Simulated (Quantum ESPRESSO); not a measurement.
# Monolayer H-MoSe2: surface electronic structure, part 2 of 5

Aim: the bands that angle-resolved photoemission would see on monolayer H-MoSe2, and the vacuum level.

What experiments report for this system:
- Band energy, valence band maximum at K minus that at Gamma: 0.44 eV (micro-ARPES; exfoliated monolayer, graphene cap, graphite support; 110 K; Monolayer on graphite with graphene cap; analyzer energy resolution about 50 meV). “Determination of band offsets, hybridization, and exciton binding in 2D semiconductor heterostructures”, 2017, pmc:5298850.
- Spin–orbit splitting, valence band splitting at K: 180 meV (ARPES (earlier work); monolayer MoSe2; rounded literature value quoted for comparison). Quoted in “Electronic Structure, Surface Doping, and Optical Response in Epitaxial WSe2 Thin Films”, 2016, arxiv:1603.06308.
- Work function, local work function difference between wire and hole regions (not absolute): 0.16 eV (field emission resonance spectroscopy with STM; MBE-grown islands on hBN nanomesh on Ru(0001); 77 K; Work function difference approximated from first field emission resonance peak; modulation imposed by underlying hBN/Ru moiré, not an absolute work function). “Band gap renormalization and work function tuning in MoSe2/hBN/Ru(0001) heterostructures”, 2016, arxiv:1609.01777.

Quantum ESPRESSO 7.5; DFT, PBEsol, plane waves, ultrasoft GBRV pseudopotentials, scalar-relativistic (the session's first sound run).

So far, gap on the k-mesh (eV): step 2 (relaxing the atoms) 1.50.

## 3. Self-consistent run

The self-consistent run comes first.

scf.in

```
&control
  calculation = 'scf'
  prefix = 'pes'
  outdir = './tmp'
  pseudo_dir = './pp'
  tprnfor = .true.
/
&system
  ibrav = 0
  nat = 3
  ntyp = 2
  ecutwfc = 40.0
  ecutrho = 200.0
  occupations = 'smearing'
  nbnd = 21
  smearing = 'fd'
  degauss = 0.00147
/
&electrons
  conv_thr = 1.8e-08
  mixing_beta = 0.3
  electron_maxstep = 120
  mixing_mode = 'local-TF'
/
ATOMIC_SPECIES
Se 78.9710 se_pbesol_v1.uspp.F.UPF
Mo 95.9500 mo_pbesol_v1.uspp.F.UPF
CELL_PARAMETERS angstrom
 3.292001890 0.000000000 0.000000000
 -1.646000940 2.850955940 0.000000000
 0.000000000 0.000000000 18.225536390
ATOMIC_POSITIONS crystal
Se 0.000000000 0.000000000 0.590462890
Mo 0.333333330 0.666666670 0.499942800
Se 0.000000000 0.000000000 0.409416980
K_POINTS automatic
12 12 1 0 0 0
```

On the command line:

```bash
$ OMP_NUM_THREADS=1 mpirun -n 4 pw.x -nk 4 -in scf.in > scf.out
```

What it wrote:

```text
[banner, memory and clock lines left out]
Program PWSCF v.7.5 starts

          URL

     Message from routine setup:
     using ibrav=0 with symmetry is DISCOURAGED, use correct ibrav instead

     G-vector sticks info

     bravais-lattice index     =            0
     lattice parameter (alat)  =       6.2210  a.u.
     unit-cell volume          =    1154.3234 (a.u.)^3
     number of atoms/cell      =            3
     number of atomic types    =            2
     number of electrons       =        26.00
     number of Kohn-Sham states=           21
     kinetic-energy cutoff     =      40.0000  Ry
     charge density cutoff     =     200.0000  Ry
     scf convergence threshold =      1.8E-08
     mixing beta               =       0.3000
     number of iterations used =            8  local-TF  mixing
     Exchange-correlation= SLA  PW   PSX  PSC
                           (   1   4  10   8   0   0   0)

     celldm(1)=   6.220982  celldm(2)=   0.000000  celldm(3)=   0.000000
     celldm(4)=   0.000000  celldm(5)=   0.000000  celldm(6)=   0.000000

     crystal axes: (cart. coord. in units of alat)
               a(1) = (   1.000000   0.000000   0.000000 )
               a(2) = (  -0.500000   0.866025   0.000000 )
               a(3) = (   0.000000   0.000000   5.536308 )

     reciprocal axes: (cart. coord. in units 2 pi/alat)
               b(1) = (  1.000000  0.577351 -0.000000 )
               b(2) = (  0.000000  1.154701  0.000000 )
               b(3) = (  0.000000 -0.000000  0.180626 )

     PseudoPot. # 1 for Se read from file:
     ./pp/se_pbesol_v1.uspp.F.UPF
     Pseudo is Ultrasoft + core correction, Zval =  6.0
     Generated by new atomic code, or converted to UPF format
     Using radial grid of  877 points,  6 beta functions with:
                l(1) =   0
                l(2) =   0
                l(3) =   1
                l(4) =   1
                l(5) =   2
                l(6) =   2
     Q(r) pseudized with  8 coefficients,  rinner =    1.300   1.300   1.300
                                                       1.300   1.300

     PseudoPot. # 2 for Mo read from file:
     ./pp/mo_pbesol_v1.uspp.F.UPF
     Pseudo is Ultrasoft + core correction, Zval = 14.0
     Generated by new atomic code, or converted to UPF format
     Using radial grid of  889 points,  6 beta functions with:
                l(1) =   0
                l(2) =   0
                l(3) =   1
                l(4) =   1
                l(5) =   2
                l(6) =   2
     Q(r) pseudized with  6 coefficients,  rinner =    1.000   1.000   1.000
                                                       1.000   1.000

     atomic species   valence    mass     pseudopotential
     Se                6.00    78.97100     Se( 1.00)
     Mo               14.00    95.95000     Mo( 1.00)

      6 Sym. Ops. (no inversion) found

   Cartesian axes

     site n.     atom                  positions (alat units)
         1        Se     tau(   1) = (   0.0000000   0.0000000   3.2689844  )
         2        Mo     tau(   2) = (  -0.0000000   0.5773500   2.7678373  )
         3        Se     tau(   3) = (   0.0000000   0.0000000   2.2666585  )

     number of k points=    19  Fermi-Dirac smearing, width (Ry)=  0.0015
                       cart. coord. in units 2pi/alat
        k(    1) = (   0.0000000   0.0000000   0.0000000), wk =   0.0138889
        k(    2) = (   0.0000000   0.0962251   0.0000000), wk =   0.0833333
        k(    3) = (   0.0000000   0.1924502   0.0000000), wk =   0.0833333
        k(    4) = (   0.0000000   0.2886753   0.0000000), wk =   0.0833333
        k(    5) = (   0.0000000   0.3849004   0.0000000), wk =   0.0833333
        k(    6) = (   0.0000000   0.4811254   0.0000000), wk =   0.0833333
        k(    7) = (   0.0000000  -0.5773505   0.0000000), wk =   0.0416667
        k(    8) = (   0.0833333   0.1443376   0.0000000), wk =   0.0833333
        k(    9) = (   0.0833333   0.2405627   0.0000000), wk =   0.1666667
        k(   10) = (   0.0833333   0.3367878   0.0000000), wk =   0.1666667
        k(   11) = (   0.0833333   0.4330129   0.0000000), wk =   0.1666667
        k(   12) = (   0.0833333   0.5292380   0.0000000), wk =   0.1666667
        k(   13) = (   0.1666667   0.2886753   0.0000000), wk =   0.0833333
        k(   14) = (   0.1666667   0.3849004   0.0000000), wk =   0.1666667
        k(   15) = (   0.1666667   0.4811254   0.0000000), wk =   0.1666667
        k(   16) = (   0.1666667   0.5773505   0.0000000), wk =   0.0833333
        k(   17) = (   0.2500000   0.4330129   0.0000000), wk =   0.0833333
        k(   18) = (   0.2500000   0.5292380   0.0000000), wk =   0.1666667
        k(   19) = (   0.3333333   0.5773505   0.0000000), wk =   0.0277778

     Dense  grid:    54893 G-vectors     FFT dimensions: (  30,  30, 160)

     Smooth grid:    39535 G-vectors     FFT dimensions: (  25,  25, 144)

     Initial potential from superposition of free atoms

     starting charge      25.9989, renormalised to      26.0000

     negative rho (up, down):  2.376E-03 0.000E+00
     Starting wfcs are   21 randomized atomic wfcs

     per-process dynamical memory:    47.1 Mb

     Self-consistent Calculation

     iteration #  1     ecut=    40.00 Ry     beta= 0.30
     Davidson diagonalization with overlap
     ethr =  1.00E-02,  avg # of iterations =  6.9

     Threshold (ethr) on eigenvalues was too large:
     Diagonalizing with lowered threshold

     Davidson diagonalization with overlap
     ethr =  8.27E-04,  avg # of iterations =  1.2

     negative rho (up, down):  1.257E-03 0.000E+00

     total energy              =    -226.12603188 Ry
     estimated scf accuracy    <       0.22152785 Ry

     iteration #  2     ecut=    40.00 Ry     beta= 0.30
     Davidson diagonalization with overlap
     ethr =  8.52E-04,  avg # of iterations =  1.0

     negative rho (up, down):  2.263E-04 0.000E+00

     total energy              =    -226.09764059 Ry
     estimated scf accuracy    <       0.12344036 Ry

     iteration #  3     ecut=    40.00 Ry     beta= 0.30
     Davidson diagonalization with overlap
     ethr =  4.75E-04,  avg # of iterations =  3.2

     negative rho (up, down):  1.148E-04 0.000E+00

     total energy              =    -226.10242527 Ry
     estimated scf accuracy    <       0.01530905 Ry

     iteration #  4     ecut=    40.00 Ry     beta= 0.30
     Davidson diagonalization with overlap
     ethr =  5.89E-05,  avg # of iterations =  5.1

     negative rho (up, down):  1.024E-04 0.000E+00

     total energy              =    -226.10331263 Ry
     estimated scf accuracy    <       0.00507322 Ry

     iteration #  5     ecut=    40.00 Ry     beta= 0.30
     Davidson diagonalization with overlap
     ethr =  1.95E-05,  avg # of iterations =  2.4

     negative rho (up, down):  1.035E-04 0.000E+00

     total energy              =    -226.10222505 Ry
     estimated scf accuracy    <       0.00320640 Ry

     iteration #  6     ecut=    40.00 Ry     beta= 0.30
     Davidson diagonalization with overlap
     ethr =  1.23E-05,  avg # of iterations =  5.6

     negative rho (up, down):  9.112E-05 0.000E+00

     total energy              =    -226.10231357 Ry
     estimated scf accuracy    <       0.00104424 Ry

     iteration #  7     ecut=    40.00 Ry     beta= 0.30
     Davidson diagonalization with overlap
     ethr =  4.02E-06,  avg # of iterations =  3.0

     negative rho (up, down):  3.544E-03 0.000E+00

     total energy              =    -226.10231327 Ry
     estimated scf accuracy    <       0.00078474 Ry

     iteration #  8     ecut=    40.00 Ry     beta= 0.30
     Davidson diagonalization with overlap
     ethr =  3.02E-06,  avg # of iterations =  5.9

     negative rho (up, down):  3.139E-03 0.000E+00

     total energy              =    -226.10235267 Ry
     estimated scf accuracy    <       0.00022132 Ry

     iteration #  9     ecut=    40.00 Ry     beta= 0.30
     Davidson diagonalization with overlap
     ethr =  8.51E-07,  avg # of iterations =  1.8

     negative rho (up, down):  3.330E-03 0.000E+00

     total energy              =    -226.10246646 Ry
     estimated scf accuracy    <       0.00012704 Ry

     iteration # 10     ecut=    40.00 Ry     beta= 0.30
     Davidson diagonalization with overlap
     ethr =  4.89E-07,  avg # of iterations =  4.9

     negative rho (up, down):  2.932E-03 0.000E+00

     total energy              =    -226.10248224 Ry
     estimated scf accuracy    <       0.00000902 Ry

     iteration # 11     ecut=    40.00 Ry     beta= 0.30
     Davidson diagonalization with overlap
     ethr =  3.47E-08,  avg # of iterations =  5.9

     negative rho (up, down):  2.475E-03 0.000E+00

     total energy              =    -226.10249506 Ry
     estimated scf accuracy    <       0.00000256 Ry

     iteration # 12     ecut=    40.00 Ry     beta= 0.30
     Davidson diagonalization with overlap
     ethr =  9.83E-09,  avg # of iterations =  2.5

     negative rho (up, down):  2.480E-03 0.000E+00

     total energy              =    -226.10249565 Ry
     estimated scf accuracy    <       0.00000013 Ry

     iteration # 13     ecut=    40.00 Ry     beta= 0.30
     Davidson diagonalization with overlap
     ethr =  5.16E-10,  avg # of iterations =  3.4

     negative rho (up, down):  2.479E-03 0.000E+00

     End of self-consistent calculation

          k = 0.0000 0.0000 0.0000 (  4941 PWs)   bands (ev):

   -60.6330 -34.8217 -34.6331 -34.6331 -14.2259 -13.1512  -5.4232  -2.1247
    -2.1247  -1.7415  -1.0991  -1.0991  -0.1589   3.0250   3.0250   3.3096
     3.3096   4.5183   5.0008   5.4026   6.3310

          k = 0.0000 0.0962 0.0000 (  4967 PWs)   bands (ev):

   -60.6314 -34.8179 -34.6514 -34.6373 -14.1291 -13.0998  -5.3055  -2.3733
    -2.0725  -2.0265  -1.2583  -0.9150  -0.1898   2.7428   2.8698   3.1578
     3.1769   4.6903   5.1355   5.6790   6.7178

          k = 0.0000 0.1925 0.0000 (  4917 PWs)   bands (ev):

   -60.6269 -34.8073 -34.7013 -34.6487 -13.8523 -12.9529  -4.9935  -2.9798
    -2.6523  -1.7510  -1.6360  -0.9048  -0.3584   2.2345   2.4678   2.8003
     3.5186   5.0833   5.5207   6.1258   7.6322

          k = 0.0000 0.2887 0.0000 (  4921 PWs)   bands (ev):

   -60.6207 -34.7929 -34.7687 -34.6642 -13.4378 -12.7344  -4.6873  -3.6266
    -3.3244  -2.0634  -1.3595  -1.2210  -0.7135   1.9814   2.4195   2.6878
     3.8602   5.6815   6.1271   6.6502   8.1148

          k = 0.0000 0.3849 0.0000 (  4949 PWs)   bands (ev):

   -60.6146 -34.8354 -34.7785 -34.6797 -12.9658 -12.4902  -4.9385  -4.0130
    -3.8013  -2.4256  -1.5425  -0.9582  -0.9333   2.0890   2.1528   3.1631
     4.0994   6.4254   6.8703   7.2199   7.4303

          k = 0.0000 0.4811 0.0000 (  4931 PWs)   bands (ev):

   -60.6101 -34.8837 -34.7679 -34.6910 -12.5667 -12.2902  -5.4544  -4.5433
    -3.7842  -2.6618  -1.7235  -0.7849  -0.6722   2.0457   2.3258   3.5596
     4.2256   6.0883   7.2728   7.3561   8.0998

          k = 0.0000-0.5774 0.0000 (  4932 PWs)   bands (ev):

   -60.6085 -34.9013 -34.7640 -34.6951 -12.4049 -12.2115  -5.6761  -4.7430
    -3.8022  -2.7433  -1.7779  -0.6307  -0.5734   2.0312   2.4636   3.7007
     4.2633   5.5641   7.4708   7.6044   8.2770

          k = 0.0833 0.1443 0.0000 (  4929 PWs)   bands (ev):

   -60.6283 -34.8107 -34.6846 -34.6460 -13.9422 -13.0005  -5.0883  -2.7899
    -2.4510  -1.8510  -1.6469  -0.7583  -0.2888   2.3907   2.4385   2.8706
     3.4475   4.9610   5.3957   6.0130   7.4215

          k = 0.0833 0.2406 0.0000 (  4929 PWs)   bands (ev):

[...]
3.8047   5.4573   5.8955   6.4949   7.9851

          k = 0.0833 0.3368 0.0000 (  4929 PWs)   bands (ev):

[...]
4.0615   6.1562   6.5899   7.0936   8.0793

          k = 0.0833 0.4330 0.0000 (  4935 PWs)   bands (ev):

[...]
4.1379   6.6680   7.1842   7.3497   7.8361

          k = 0.0833 0.5292 0.0000 (  4948 PWs)   bands (ev):

[...]
4.0214   5.8276   7.8228   7.9225   8.4380

          k = 0.1667 0.2887 0.0000 (  4932 PWs)   bands (ev):

[...]
4.0813   6.0630   6.4926   7.0627   8.5308

          k = 0.1667 0.3849 0.0000 (  4939 PWs)   bands (ev):

[...]
4.2071   6.8268   7.2466   7.5966   7.8892

          k = 0.1667 0.4811 0.0000 (  4936 PWs)   bands (ev):

[...]
4.2101   6.4601   7.9204   8.0251   8.6251

          k = 0.1667 0.5774 0.0000 (  4942 PWs)   bands (ev):

   -60.6070 -34.8795 -34.7606 -34.7368 -12.2892 -12.1343  -5.2981  -4.8569
    -3.6929  -2.9345  -2.2278  -1.7841  -0.1770   1.9642   2.7546   3.2389
     4.1841   5.9632   8.5006   8.6372   8.8439

          k = 0.2500 0.4330 0.0000 (  4932 PWs)   bands (ev):

   -60.6085 -34.8520 -34.7640 -34.7457 -12.4390 -12.2047  -4.9286  -4.6161
    -3.4617  -3.0869  -2.7778  -1.5268  -0.3506   1.9981   2.5471   2.8173
     4.3403   6.9906   7.7556   8.0073   8.3099

          k = 0.2500 0.5292 0.0000 (  4904 PWs)   bands (ev):

   -60.6062 -34.8556 -34.7722 -34.7587 -12.2222 -12.0879  -4.9450  -4.8900
    -3.6202  -3.0938  -2.9617  -1.8514  -0.0858   1.7839   2.8436   3.0069
     4.4693   6.4444   7.6690   8.6853   9.1019

          k = 0.3333 0.5774 0.0000 (  4926 PWs)   bands (ev):

   -60.6054 -34.8364 -34.8025 -34.7568 -12.1444 -12.0421  -5.0619  -4.5127
    -3.9760  -3.3439  -2.8822  -2.0082   0.0793   1.5785   2.7330   3.2766
     4.6103   6.6868   6.9552   9.0685   9.8732

     the Fermi energy is     0.6560 ev

!    total energy              =    -226.10249591 Ry
     estimated scf accuracy    <       0.00000001 Ry
     smearing contrib. (-TS)   =      -0.00000000 Ry
     internal energy E=F+TS    =    -226.10249591 Ry

     The total energy is F=E-TS. E is the sum of the following terms:
     one-electron contribution =    -888.10303510 Ry
     hartree contribution      =     445.65534046 Ry
     xc contribution           =     -78.12014937 Ry
     ewald contribution        =     294.46534810 Ry

     convergence has been achieved in  13 iterations

     negative rho (up, down):  2.479E-03 0.000E+00

     Forces acting on atoms (cartesian axes, Ry/au):

     atom    1 type  1   force =     0.00000000    0.00000000    0.00271078
     atom    2 type  2   force =     0.00000000    0.00000000   -0.00005633
     atom    3 type  1   force =     0.00000000    0.00000000   -0.00265445

     Total force =     0.003794     Total SCF correction =     0.000029

     XML data file, charge density, pseudopotentials, collected wavefunctions

                                        0.00s GPU  (     306 calls)
```

The job ended after 14 s (4 MPI ranks of Arm Neoverse V2, shared host; 55 s of CPU time).

Numbers from this step:

| Quantity | Value |
| --- | --- |
| free energy | -3076.2812 eV |
| Fermi energy | 0.6560 eV |
| gap on the k-mesh | 1.499 eV |

## 4. Planar potential and vacuum level

pp.x writes the bare plus Hartree potential and average.x takes its planar mean, whose flat part in the vacuum is the vacuum level.

pp.in

```
&inputpp
  prefix = 'pes'
  outdir = './tmp'
  filplot = 'v.dat'
  plot_num = 11
/
```

average.in

```
1
v.dat
1.0
400
3
3.779
```

On the command line:

```bash
$ OMP_NUM_THREADS=1 pp.x -in pp.in > pp.out
$ OMP_NUM_THREADS=1 average.x < average.in > average.out
```

What it wrote:

```text
[banner, memory and clock lines left out]
Program POST-PROC v.7.5 starts

          URL

     ./tmp/pes.save/

     IMPORTANT: XC functional enforced from input :
     Exchange-correlation= PBESOL
                           (   1   4  10   8   0   0   0)
     Any further DFT definition will be discarded
     Please, verify this is what you really want

     G-vector sticks info

     negative rho (up, down):  2.479E-03 0.000E+00

     Calling punch_plot, plot_num =  11
     Writing data to file  v.dat
     Message from routine chdens:
     namelist plot not found or invalid, exiting
```

The job ended after 1.6 s (1 MPI rank).

Numbers from this step:

- ionisation potential, upper face: 5.406 eV
- upper vacuum level less the lowest empty level (Kohn–Sham affinity): 3.907 eV
- ionisation potential, lower face: 5.406 eV

From the valence-band maximum. Table of planar mean, electrostatic potential by z:

```csv
z (Å),"planar mean, electrostatic potential (eV)"
0.0,5.41
0.5,5.41
1.0,5.41
1.5,5.41
2.0,5.41
2.5,5.41
3.0,5.41
3.5,5.41
4.0,5.40
4.5,5.40
5.0,5.37
5.5,5.25
6.0,4.73
6.5,2.35
7.0,-7.45
7.5,-16.2
8.0,-7.69
8.5,-8.88
9.0,-24.0
9.5,-16.2
10.0,-5.10
10.5,-13.6
11.0,-13.3
11.5,-0.531
12.0,4.07
12.5,5.11
13.0,5.34
13.5,5.39
14.0,5.40
14.5,5.40
15.0,5.41
15.5,5.41
16.0,5.41
16.5,5.41
17.0,5.41
17.5,5.41
18.0,5.41
```

(Part 2 of 5 ends here.)

[Logs are printed without paths, hosts, clocks, repeated set-up lines and the standing remarks that a program may print on its own settings, such as how far it seeks lower states.]

[Hosts, paths, dates, database ids (printed as entryN), source tags and the programs' standing remarks are cut or masked in the printed files.]

[Maps of the electrostatic potential energy from the unnamed code leave out the sawtooth potential of an applied field or a dipole correction, so their vacuum need not be flat; work functions include it.]
